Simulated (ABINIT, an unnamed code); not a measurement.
# SiC (F-43m): G0W0 with ABINIT, start to end, part 2 of 3

Aim: the G0W0 gap of SiC (F-43m) on PBE, step by step.

ABINIT 10.8.3.22 (patched build); PBE and many-body steps on it, plane waves. Known limits of the many-body steps: not at the basis limit.

So far. Step 2 (Ground state): The gap is indirect, with the least direct gap 3.19 eV higher.

## 3. Bands along the symmetry lines

Level of this step: DFT, PBE, plane waves, norm-conserving pseudopotentials (ABINIT).

Levels along a band path, at the cheap level, show where the edges lie and whether the meshes to come will hold them.

The input, run.abi:

```
acell 3*1.0 Angstrom
rprim 
  -0.000000000000 2.179000000000 2.179000000000
  2.179000000000 -0.000000000000 2.179000000000
  2.179000000000 2.179000000000 -0.000000000000
ntypat 2
znucl 14 6
natom 2
typat 1 2
xred 
  0.000000000000 0.000000000000 0.000000000000
  0.250000000000 0.250000000000 0.250000000000
pp_dirpath "pseudos"
pseudos "Si.upf, C.upf"
ecut 37
iscf -2
irdden 1
kptopt 0
nkpt 50
kpt 
  0.00000000 0.00000000 0.00000000
  -0.06250000 -0.06250000 0.00000000
  -0.12500000 -0.12500000 0.00000000
  -0.18750000 -0.18750000 0.00000000
  -0.25000000 -0.25000000 0.00000000
  -0.31250000 -0.31250000 0.00000000
  -0.37500000 -0.37500000 0.00000000
  -0.43750000 -0.43750000 0.00000000
  -0.50000000 -0.50000000 0.00000000
  -0.48437500 -0.48437500 0.03125000
  -0.46875000 -0.46875000 0.06250000
  -0.45312500 -0.45312500 0.09375000
  -0.43750000 -0.43750000 0.12500000
  -0.42187500 -0.42187500 0.15625000
  -0.40625000 -0.40625000 0.18750000
  -0.39062500 -0.39062500 0.21875000
  -0.37500000 -0.37500000 0.25000000
  -0.37500000 0.00000000 0.37500000
  -0.32812500 0.00000000 0.32812500
  -0.28125000 0.00000000 0.28125000
  -0.23437500 0.00000000 0.23437500
  -0.18750000 0.00000000 0.18750000
  -0.14062500 0.00000000 0.14062500
  -0.09375000 0.00000000 0.09375000
  -0.04687500 0.00000000 0.04687500
  0.00000000 0.00000000 0.00000000
  0.00000000 0.00000000 0.06250000
  0.00000000 0.00000000 0.12500000
  0.00000000 0.00000000 0.18750000
  0.00000000 0.00000000 0.25000000
  0.00000000 0.00000000 0.31250000
  0.00000000 0.00000000 0.37500000
  0.00000000 0.00000000 0.43750000
  0.00000000 0.00000000 0.50000000
  -0.06250000 -0.03125000 0.46875000
  -0.12500000 -0.06250000 0.43750000
  -0.18750000 -0.09375000 0.40625000
  -0.25000000 -0.12500000 0.37500000
  -0.31250000 -0.15625000 0.34375000
  -0.37500000 -0.18750000 0.31250000
  -0.43750000 -0.21875000 0.28125000
  -0.50000000 -0.25000000 0.25000000
  -0.50000000 -0.28125000 0.21875000
  -0.50000000 -0.31250000 0.18750000
  -0.50000000 -0.34375000 0.15625000
  -0.50000000 -0.37500000 0.12500000
  -0.50000000 -0.40625000 0.09375000
  -0.50000000 -0.43750000 0.06250000
  -0.50000000 -0.46875000 0.03125000
  -0.50000000 -0.50000000 0.00000000
istwfk *1
nband 11
nbdbuf 2
tolwfr 1e-08
nstep 40
prtwf 0
prtvol 0
indata_prefix "in"
outdata_prefix "out"
tmpdata_prefix "tmp"
```

Started as:

```console
> abinit run.abi > log
```

Numbers of over 12 decimals in the logs are rounded to 6 here.

What it wrote:

```text
.Version 10.8.3.22 of ABINIT. v10.8.2 released Aug 2026.

 Symmetries : space group F-4 3 m (#216); Bravais cF (face-center cubic)
[... echo of the input left out ...]
== DATASET  1 ==================================================================
-   mpi_nproc: 1, omp_nthreads: -1 (-1 if OMP is not activated)

--- !DatasetInfo
iteration_state: {dtset: 1, }
dimensions: {natom: 2, nkpt: 50, mband: 11, nsppol: 1, nspinor: 1, nspden: 1, mpw: 1524, }
cutoff_energies: {ecut:  37.0, pawecutdg:  -1.0, }
electrons: {nelect:   8.00000000E+00, charge:   0.00000000E+00, occopt:   1.00000000E+00, tsmear:   1.00000000E-02, }

 Real(R)+Recip(G) space primitive vectors, cartesian coordinates (Bohr,Bohr^-1):
 R(1)=  0.0000000  4.1177132  4.1177132  G(1)= -0.1214266  0.1214266  0.1214266
 R(2)=  4.1177132  0.0000000  4.1177132  G(2)=  0.1214266 -0.1214266  0.1214266
 R(3)=  4.1177132  4.1177132  0.0000000  G(3)=  0.1214266  0.1214266 -0.1214266
 Unit cell volume ucvol=  1.3963629E+02 bohr^3
 Angles (23,13,12)=  6.00000000E+01  6.00000000E+01  6.00000000E+01 degrees

 getcut: wavevector=  0.0000  0.0000  0.0000  ngfft=  32  32  32
         ecut(hartree)=     37.000   => boxcut(ratio)=   2.00684

--- Pseudopotential description ------------------------------------------------
- Si Generated using ONCVPSP code by D. R. Hamann
- 14.00000   4.00000  171031                  znucl, zion, pspdat
12 -101130 2 -1 1510                          pspcod,pspxc,lmax,lloc,mmax
     nproj     2     2     2
  pspatm : epsatm=    9.34321561
         --- l  ekb(1:nproj) -->
             0    5.168965    0.829883
             1    2.571282    0.578307
             2   -2.427311   -0.488097
 pspatm: atomic psp has been read  and splines computed

- C Generated using ONCVPSP code by D. R. Hamann
-  6.00000   4.00000  171031                  znucl, zion, pspdat
12 -101130 1 -1 1248                          pspcod,pspxc,lmax,lloc,mmax
     nproj     2     2     0
  pspatm : epsatm=    4.31346680
         --- l  ekb(1:nproj) -->
[...]
pspatm: atomic psp has been read  and splines computed

--------------------------------------------------------------------------------

================================================================================
 prteigrs : about to open file out_EIG
 Non-SCF case, kpt    1 (  0.00000  0.00000  0.00000), residuals and eigenvalues=
  7.31E-09  4.96E-09  5.11E-09  9.57E-09  4.44E-09  2.28E-09  5.11E-09  7.08E-09
[...]
-3.1511E-01  2.5118E-01  2.5118E-01  2.5118E-01  4.7989E-01  5.1987E-01
  5.1987E-01  5.1987E-01  7.8510E-01  7.8510E-01  8.5604E-01
 Non-SCF case, kpt    2 ( -0.06250 -0.06250  0.00000), residuals and eigenvalues=
  9.46E-10  3.51E-09  2.94E-09  7.57E-09  2.73E-09  5.13E-09  2.12E-09  7.33E-09
[...]
-3.1136E-01  2.3949E-01  2.4389E-01  2.4389E-01  4.8954E-01  5.1068E-01
[...]
1.01E-09  2.75E-09  3.28E-09  3.77E-09  2.35E-09  4.84E-09  1.51E-09  8.94E-09
[...]
-3.0018E-01  2.1014E-01  2.2553E-01  2.2553E-01  4.7852E-01  5.1628E-01
  5.5867E-01  5.5867E-01  6.7428E-01  8.0189E-01  9.1296E-01
[...]
Non-SCF case, kpt   49 ( -0.50000 -0.46875  0.03125), residuals and eigenvalues=
[...]
-1.3046E-01 -3.4798E-02  1.3098E-01  1.3132E-01  3.0612E-01  4.1484E-01
  7.5986E-01  7.6594E-01  7.9086E-01  9.7615E-01  1.0605E+00
 Non-SCF case, kpt   50 ( -0.50000 -0.50000  0.00000), residuals and eigenvalues=
[...]
-1.3075E-01 -3.5551E-02  1.3389E-01  1.3389E-01  3.0121E-01  4.1043E-01
  7.6569E-01  7.6569E-01  7.9395E-01  9.8755E-01  1.0706E+00

--- !ResultsGS
iteration_state: {dtset: 1, }
comment   : Summary of ground state results
lattice_vectors:
- [ -0.0000000,   4.1177132,   4.1177132, ]
- [  4.1177132,  -0.0000000,   4.1177132, ]
- [  4.1177132,   4.1177132,  -0.0000000, ]
lattice_lengths: [   5.82333,    5.82333,    5.82333, ]
lattice_angles: [ 60.000,  60.000,  60.000, ] # degrees, (23, 13, 12)
lattice_volume:   1.3963629E+02
convergence: {deltae:  0.000E+00, res2:  0.000E+00, residm:  9.981E-09, diffor:  0.000E+00, }
etotal    :  -1.02697872E+01
entropy   :   0.00000000E+00
fermie    :   2.51183540E-01
cartesian_stress_tensor: null
pressure_GPa: null
xred      :
- [  0.0000E+00,   0.0000E+00,   0.0000E+00, Si]
- [  2.5000E-01,   2.5000E-01,   2.5000E-01,  C]
cartesian_forces: null
force_length_stats: {min: null, max: null, mean: null, }

 Integrated electronic density in atomic spheres:
 ------------------------------------------------
 Atom  Sphere_radius  Integrated_density
[...]
================================================================================

 ----iterations are completed or convergence reached----

 Mean square residual over all n,k,spin=   47.481E-10; max=  99.808E-10
 reduced coordinates (array xred) for    2 atoms
[...]
cartesian coordinates (angstrom) at end:
    1      0.000000     0.000000     0.000000
    2      1.089500     1.089500     1.089500
 length scales=  1.889726125908  1.889726125908  1.889726125908 bohr
              =  1.000000000000  1.000000000000  1.000000000000 angstroms
 prteigrs : about to open file out_EIG
 Eigenvalues (hartree) for nkpt=  50  k points:
 kpt#   1, nband= 11, wtk=  1.00000, kpt=  0.0000  0.0000  0.0000 (reduced coord)
[...]
kpt#   2, nband= 11, wtk=  1.00000, kpt= -0.0625 -0.0625  0.0000 (reduced coord)
[...]
kpt#   3, nband= 11, wtk=  1.00000, kpt= -0.1250 -0.1250  0.0000 (reduced coord)
[...]
kpt#  49, nband= 11, wtk=  1.00000, kpt= -0.5000 -0.4687  0.0313 (reduced coord)
  -0.13046   -0.03480    0.13098    0.13132    0.30612    0.41484    0.75986    0.76594
   0.79086    0.97615    1.06049
 kpt#  50, nband= 11, wtk=  1.00000, kpt= -0.5000 -0.5000  0.0000 (reduced coord)
  -0.13075   -0.03555    0.13389    0.13389    0.30121    0.41043    0.76569    0.76569
   0.79395    0.98755    1.07056

== END DATASET(S) ==============================================================
================================================================================

 -outvars: echo values of variables after computation  --------
            nband          11
             nkpt          50
          spgroup         216
 [... the other variables as echoed above ...]

 Calculation completed.
```

Hardware: 1 MPI rank of Arm Neoverse V2, shared host.

Numbers from this step:

- gap: 1.361 eV
- k of the valence top: 0, 0, 0
- k of the conduction bottom: -0.5, -0.5, 0
- least direct gap: 4.553 eV

The gap is 1.361 eV, as in the run before at this level.

Electronic bands along the path, in eV, zero at the top of the highest filled band; v1 is the highest filled band, c1 the lowest empty one:

```
    point      v4     v3     v2     v1    c1    c2     c3     c4
        Γ  -15.41   0.00   0.00   0.00  6.22  7.31   7.31   7.31
  halfway  -13.81  -3.35  -1.94  -1.94  4.06  6.35  10.58  10.58
        X  -10.39  -7.80  -3.19  -3.19  1.36  4.33  14.00  14.00
  halfway  -10.34  -7.64  -4.23  -3.04  2.10  5.31  13.33  13.54
        U  -10.39  -7.28  -5.55  -2.60  3.11  7.78  11.84  12.45
jump to K  -10.39  -7.28  -5.55  -2.60  3.11  7.78  11.84  12.45
  halfway  -13.64  -4.48  -2.93  -0.54  6.77  7.84   8.25   9.05
        Γ  -15.41   0.00   0.00   0.00  6.22  7.31   7.31   7.31
  halfway  -14.21  -4.30  -0.61  -0.61  5.99  7.91   7.91   9.35
        L  -11.84  -8.54  -1.05  -1.05  5.43  7.23   7.23  10.05
  halfway  -11.20  -7.83  -3.71  -2.26  5.25  7.28  10.15  11.00
        W  -10.16  -7.03  -4.99  -4.69  5.21  9.44   9.45   9.79
  halfway  -10.28  -7.49  -4.07  -4.05  3.06  6.02  11.94  13.32
        X  -10.39  -7.80  -3.19  -3.19  1.36  4.33  14.00  14.00
```

The electronic bands as a text plot (rows in eV, shown from -8.0 to 7.4 only):

```
    7.0 |+++++           +      ++++++++        +++++++
    6.4 |++++ ++                     +++++++
    5.8 |       ++      +     ++            +++++ ++++       +
    5.1 |    +    +    +    ++                   +    ++++++  +
    4.5 |          ++++                                     +  ++
    3.8 |     ++           +
    3.2 |       ++        +                                  +
    2.6 |               ++                                    +
    1.9 |         +   ++                                       +
    1.3 |          +++                                          +
    0.6 |
    0.0 |**                      **********
   -0.6 |  **                   *  ***  *  *****
   -1.3 |  ***              ****         **     *****
   -1.9 |    ***           *     ****               **
   -2.6 |       ***      **                *         **
   -3.2 |     **   ******       ***                    *       **
   -3.8 |                     **                      * *    **
   -4.5 |       **     **       *           *          * ****
   -5.1 |                *  **                          ****
   -5.8 |         *       **  **             **
   -6.4 |                   **
   -7.0 |          **     **                   *        *****
   -7.7 |            *****                            **     ****
         Γ           X  U|K            Γ         L        W     X
```

## 4. Empty states on the mesh, 6×6×6 mesh, 71 bands

The sums over transitions need many empty states on a uniform mesh; this step solves for them.

The input, run.abi:

```
acell 3*1.0 Angstrom
rprim 
  -0.000000000000 2.179000000000 2.179000000000
  2.179000000000 -0.000000000000 2.179000000000
  2.179000000000 2.179000000000 -0.000000000000
ntypat 2
znucl 14 6
natom 2
typat 1 2
xred 
  0.000000000000 0.000000000000 0.000000000000
  0.250000000000 0.250000000000 0.250000000000
pp_dirpath "pseudos"
pseudos "Si.upf, C.upf"
ecut 37
ngkpt 6 6 6
nshiftk 1
shiftk 0 0 0
kptopt 1
chksymbreak 0
iscf -2
irdden 1
istwfk *1
nband 71
nbdbuf 6
tolwfr 1e-09
nstep 60
prtvol 0
indata_prefix "in"
outdata_prefix "out"
tmpdata_prefix "tmp"
```

Started as:

```console
> abinit run.abi > log
```

What it wrote:

```text
.Version 10.8.3.22 of ABINIT. v10.8.2 released Aug 2026.

 Symmetries : space group F-4 3 m (#216); Bravais cF (face-center cubic)
[... echo of the input left out ...]
== DATASET  1 ==================================================================
-   mpi_nproc: 1, omp_nthreads: -1 (-1 if OMP is not activated)

--- !DatasetInfo
iteration_state: {dtset: 1, }
dimensions: {natom: 2, nkpt: 16, mband: 71, nsppol: 1, nspinor: 1, nspden: 1, mpw: 1524, }
cutoff_energies: {ecut:  37.0, pawecutdg:  -1.0, }
electrons: {nelect:   8.00000000E+00, charge:   0.00000000E+00, occopt:   1.00000000E+00, tsmear:   1.00000000E-02, }

 Real(R)+Recip(G) space primitive vectors, cartesian coordinates (Bohr,Bohr^-1):
 R(1)=  0.0000000  4.1177132  4.1177132  G(1)= -0.1214266  0.1214266  0.1214266
 R(2)=  4.1177132  0.0000000  4.1177132  G(2)=  0.1214266 -0.1214266  0.1214266
 R(3)=  4.1177132  4.1177132  0.0000000  G(3)=  0.1214266  0.1214266 -0.1214266
 Unit cell volume ucvol=  1.3963629E+02 bohr^3
 Angles (23,13,12)=  6.00000000E+01  6.00000000E+01  6.00000000E+01 degrees

 getcut: wavevector=  0.0000  0.0000  0.0000  ngfft=  32  32  32
         ecut(hartree)=     37.000   => boxcut(ratio)=   2.00684

--- Pseudopotential description ------------------------------------------------
- Si Generated using ONCVPSP code by D. R. Hamann
- 14.00000   4.00000  171031                  znucl, zion, pspdat
12 -101130 2 -1 1510                          pspcod,pspxc,lmax,lloc,mmax
     nproj     2     2     2
  pspatm : epsatm=    9.34321561
         --- l  ekb(1:nproj) -->
             0    5.168965    0.829883
             1    2.571282    0.578307
             2   -2.427311   -0.488097
 pspatm: atomic psp has been read  and splines computed

- C Generated using ONCVPSP code by D. R. Hamann
-  6.00000   4.00000  171031                  znucl, zion, pspdat
12 -101130 1 -1 1248                          pspcod,pspxc,lmax,lloc,mmax
     nproj     2     2     0
  pspatm : epsatm=    4.31346680
         --- l  ekb(1:nproj) -->
[...]
pspatm: atomic psp has been read  and splines computed

--------------------------------------------------------------------------------

================================================================================
 prteigrs : about to open file out_EIG
 Non-SCF case, kpt    1 (  0.00000  0.00000  0.00000), residuals and eigenvalues=
  3.75E-10  6.56E-11  1.13E-10  3.34E-10  7.41E-11  5.39E-11  1.31E-10  5.44E-10
  1.00E-10  8.07E-10  5.70E-11  2.68E-11  1.04E-10  2.47E-10  1.28E-10  6.04E-11
  1.04E-10  6.69E-10  4.67E-11  1.30E-10  3.03E-10  5.11E-11  4.45E-10  6.41E-11
[...]
6.43E-10  4.59E-09  1.04E-08  1.71E-07  8.75E-05  7.25E-04  4.05E-08
 -3.1511E-01  2.5118E-01  2.5118E-01  2.5118E-01  4.7989E-01  5.1987E-01
  5.1987E-01  5.1987E-01  7.8510E-01  7.8510E-01  8.5604E-01  8.8634E-01
  8.8634E-01  8.8634E-01  1.1155E+00  1.4861E+00  1.4861E+00  1.4861E+00
[...]
3.2828E+00  3.2828E+00  3.2828E+00  3.3373E+00  3.8461E+00  4.0831E+00
  4.0831E+00  4.0831E+00  4.0919E+00  4.0919E+00  4.3412E+00  4.3412E+00
  4.3412E+00  4.4835E+00  4.6246E+00  4.6264E+00  4.6945E+00
 prteigrs : prtvol=0 or 1, do not print more k-points.

--- !ResultsGS
iteration_state: {dtset: 1, }
comment   : Summary of ground state results
lattice_vectors:
- [ -0.0000000,   4.1177132,   4.1177132, ]
- [  4.1177132,  -0.0000000,   4.1177132, ]
- [  4.1177132,   4.1177132,  -0.0000000, ]
lattice_lengths: [   5.82333,    5.82333,    5.82333, ]
lattice_angles: [ 60.000,  60.000,  60.000, ] # degrees, (23, 13, 12)
lattice_volume:   1.3963629E+02
convergence: {deltae:  0.000E+00, res2:  0.000E+00, residm:  9.987E-10, diffor:  0.000E+00, }
etotal    :  -1.02697872E+01
entropy   :   0.00000000E+00
fermie    :   2.51183540E-01
cartesian_stress_tensor: null
pressure_GPa: null
xred      :
- [  0.0000E+00,   0.0000E+00,   0.0000E+00, Si]
- [  2.5000E-01,   2.5000E-01,   2.5000E-01,  C]
cartesian_forces: null
force_length_stats: {min: null, max: null, mean: null, }

 Integrated electronic density in atomic spheres:
 ------------------------------------------------
 Atom  Sphere_radius  Integrated_density
[...]
================================================================================

 ----iterations are completed or convergence reached----

 Mean square residual over all n,k,spin=   33.107E-11; max=  99.874E-11
 reduced coordinates (array xred) for    2 atoms
       0.000000000000      0.000000000000      0.000000000000
       0.250000000000      0.250000000000      0.250000000000

 cartesian coordinates (angstrom) at end:
    1      0.000000     0.000000     0.000000
    2      1.089500     1.089500     1.089500
 length scales=  1.889726125908  1.889726125908  1.889726125908 bohr
              =  1.000000000000  1.000000000000  1.000000000000 angstroms
 prteigrs : about to open file out_EIG
 Eigenvalues (hartree) for nkpt=  16  k points:
 kpt#   1, nband= 71, wtk=  0.00463, kpt=  0.0000  0.0000  0.0000 (reduced coord)
[...]
2.94747    2.94747    3.14715    3.14715    3.14715    3.21951    3.28276    3.28276
   3.28276    3.33728    3.84607    4.08315    4.08315    4.08315    4.09190    4.09190
   4.34115    4.34115    4.34115    4.48353    4.62462    4.62641    4.69445
 prteigrs : prtvol=0 or 1, do not print more k-points.

== END DATASET(S) ==============================================================
================================================================================

 -outvars: echo values of variables after computation  --------
            nband          71
             nkpt          16
          spgroup         216
 [... the other variables as echoed above ...]

 Calculation completed.
```

This step gave:

```yaml
gap: 1.361 eV
k_of_the_valence_top: 0, 0, 0
k_of_the_conduction_bottom: 0.5, 0.5, 0
least_direct_gap: 4.553 eV
k_points_computed: 16
lowest_point_of_the_top_converged_band_above_the_valence_top: 102.0770 eV
```

On this mesh the gap is 1.361 eV.

## 5. Screening, 6×6×6 mesh, 65 bands, screening to 217.7 eV

The RPA dielectric matrix is built and inverted for each q.

This step: RPA screening on PBE, plane waves, norm-conserving pseudopotentials.

Changes to run.abi since step 4:

```diff
@@ -20,10 +20,11 @@
 chksymbreak 0
-iscf -2
-irdden 1
 istwfk *1
-nband 71
-nbdbuf 6
-tolwfr 1e-09
-nstep 60
-prtvol 0
+occopt 1
+irdwfk 1
+optdriver 3
+nband 65
+ecuteps 8
+inclvkb 2
+awtr 1
+symchi 1
 indata_prefix "in"
```

Started as:

```console
> abinit run.abi > log
```

What it wrote:

```text
.Version 10.8.3.22 of ABINIT. v10.8.2 released Aug 2026.

 Symmetries : space group F-4 3 m (#216); Bravais cF (face-center cubic)
[... echo of the input left out ...]
== DATASET  1 ==================================================================
-   mpi_nproc: 1, omp_nthreads: -1 (-1 if OMP is not activated)

--- !DatasetInfo
iteration_state: {dtset: 1, }
dimensions: {natom: 2, nkpt: 16, mband: 65, nsppol: 1, nspinor: 1, nspden: 1, mpw: 1524, }
cutoff_energies: {ecut:  37.0, pawecutdg:  -1.0, }
electrons: {nelect:   8.00000000E+00, charge:   0.00000000E+00, occopt:   1.00000000E+00, tsmear:   1.00000000E-02, }

 SCREENING: Calculation of the susceptibility and dielectric matrices

 Based on a program developped by R.W. Godby, V. Olevano, G. Onida, and L. Reining.
 Incorporated in ABINIT by V. Olevano, G.-M. Rignanese, and M. Torrent.
.Using double precision arithmetic ; gwpc =  8

[... cell and pseudopotentials left out ...]
--------------------------------------------------------------------------------

 ==== K-mesh for the wavefunctions ====
 Number of points in the irreducible wedge :    16
[... list of points left out ...]
 Together with 24 symmetry operations and time-reversal symmetry
 yields   216 points in the full Brillouin Zone.

 ==== Q-mesh for the screening function ====
 Number of points in the irreducible wedge :    16
[... list of points left out ...]
 Together with 24 symmetry operations and time-reversal symmetry
 yields   216 points in the full Brillouin Zone.

 setmesh: FFT mesh size selected  =    24x   24x   24
          total number of points  =        13824

 vcoul_init : cutoff-mode = AUXILIARY_FUNCTION
 q-points for optical limit:   1
     1)      0.000010    0.000020    0.000030

- screening: taking advantage of time-reversal symmetry
- Maximum band index for partially occupied states nbvw = 4
- Remaining bands to be divided among processors   nbcw = 61
- Number of bands treated by each node ~61

 Number of electrons calculated from density =    8.0000; Expected =    8.0000
 average of density, n =  0.057292
 r_s =    1.6092
 omega_plasma =   23.0888 [eV]

 calculating chi0 at frequencies [eV] :
  1    0.000000E+00    0.000000E+00
  2    0.000000E+00    2.308880E+01

--------------------------------------------------------------------------------
  q-point number  1        q = ( 0.000000, 0.000000, 0.000000) [r.l.u.]
--------------------------------------------------------------------------------
[... chi0 elements left out ...]
 For q-point:  0.000010 0.000020 0.000030
  dielectric constant =   7.0799
  dielectric constant without local fields =   7.7444

  Average fulfillment of the sum rule on Im[epsilon] for q-point    1 :     84.48  [%]
[... wings left out ...]
  q-point number  2        q = ( 0.166667, 0.000000, 0.000000) [r.l.u.]
--------------------------------------------------------------------------------
[... chi0 elements left out ...]
  Average fulfillment of the sum rule on Im[epsilon] for q-point    2 :     93.62  [%]

 [... 14 further q-points ...]
```

Numbers from this step:

| Property | Result |
| --- | --- |
| ε∞ with local fields, on this mesh, along the program's q direction | 7.080 |
| the same without local fields | 7.744 |
| plasma frequency | 23.09 eV |
| plane waves in the screening matrix | 169 |

Local fields lower ε∞ by 9 %.

(Continued in part 3 of 3.)

[Paths, hosts, dates, memory and timing lines, banners, echoed tables and standing remarks are left out of the program output.]

[Logs are printed without paths, hosts, clocks, repeated set-up lines and the standing remarks that a program may print on its own settings, such as how far it seeks lower states.]

[Runs of the session that timed out or met a known fault of the program may be left out.]

[Hosts, paths, dates, database ids (printed as entryN), source tags and the programs' standing remarks are cut or masked in the printed files.]

[G0W0 gaps are taken among the corrected bands and points alone; a level outside them can change the order at an edge.]

[Where the unnamed code stands beside ABINIT at settings called matched, ABINIT's density can come from a denser mesh and the files from another edition; pairs whose starting gaps differed by over 0.03 eV were left out, so agreement reads better than it is.]
